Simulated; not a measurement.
## Collinear magnetic orders of GdSbPd: cost of one run

PBEsol with U = 6 eV on Gd f; plane-wave spin-polarised DFT, collinear, default PAW files, self-consistent single point. The cell holds 12 atoms.

The cell is doubled to 12 atoms to hold this order.

input.yaml

```yaml
crystal:
  lattice:
    - [4.5925769966, 0.0, 0.0]
    - [-2.2962884983, 3.9772883479, 0.0]
    - [0.0, 0.0, 15.05035104]
  atoms:
    - { symbol: Gd, position: [0.0, 0.0, 0.248882025], spin: 7.0 }
    - { symbol: Gd, position: [0.0, 0.0, 0.748882025], spin: -7.0 }
    - { symbol: Gd, position: [0.0, 0.0, 0.498882025], spin: 7.0 }
[... 3 atom lines left out ...]
    - { symbol: Sb, position: [0.66666667, 0.33333333, 0.11214551] }
    - { symbol: Sb, position: [0.66666667, 0.33333333, 0.61214551] }
    - { symbol: Pd, position: [0.66666667, 0.33333333, 0.411362455] }
    - { symbol: Pd, position: [0.66666667, 0.33333333, 0.911362455] }
    - { symbol: Pd, position: [0.33333333, 0.66666667, 0.161362455] }
    - { symbol: Pd, position: [0.33333333, 0.66666667, 0.661362455] }
magnetization:
  spin_polarized: true
kpoints:
  mp_grid: { grid: [10, 10, 3] }
hamiltonian:
  xc: pbesol
  hubbard:
    sites: [{ species: Gd, l: f, u_eff: 6.0 }]
    projectors: ortho-atomic
scf:
  occupations: { method: fermi_dirac, width: 0.05 }
checkpoint:
  write: ground.run
  compress: false
  write_wavefunctions: false
  write_every: 100000
```

On the command line:

```
> dft run input.yaml --threads 4 --pin off --max-ram 8192MiB --backend cpu --events-out ev --progress --plain --runs-dir out
```

The cutoff in use is 420 eV. For reference, a run of the same kind (6 atoms, 72 k-points, 70 bands, 2,731 plane waves and two spins; 13 SCF cycles) took 67 s and 1.4 GiB on the same hardware.

What time and memory should one allow on 4 threads of Arm Neoverse V1, shared host?

A cutoff of 420 eV is a sphere of radius 10.5 Å⁻¹, so a cell of 275 Å³ holds about V·G³/6π² = 5,373 plane waves. Symmetry cuts the 10×10×3 mesh from 300 to 36 points. The run has 36 k-points, 140 bands, 5,433 plane waves and two spins. Taking the work of a cycle as k-points × spins × bands × plane waves, that is 2 times the reference, or 2.2 min at the reference's 13 cycles. The run needed 18 SCF cycles, which makes it about 3.1 min. One copy of the wavefunctions takes 0.82 GiB at 16 bytes a coefficient, against 0.41 GiB in the reference; grids, projectors and work arrays come on top. Measured: about 5 min, with a peak of 2.9 GiB. The run took longer than the estimate, which leaves out the steps that grow as the square of the band count.

[Logs and program files are shortened in this print: banners, set-up blocks, solver, clock and traceback lines can be left out without a mark of their own.]

[Logs are printed without paths, hosts, clocks, repeated set-up lines and the standing remarks that a program may print on its own settings, such as how far it seeks lower states.]

[Hosts, paths, dates, database ids (printed as entryN), source tags and the programs' standing remarks are cut or masked in the printed files.]

[Where a cell is said to come from a database of computed structures, the database is the Materials Project.]
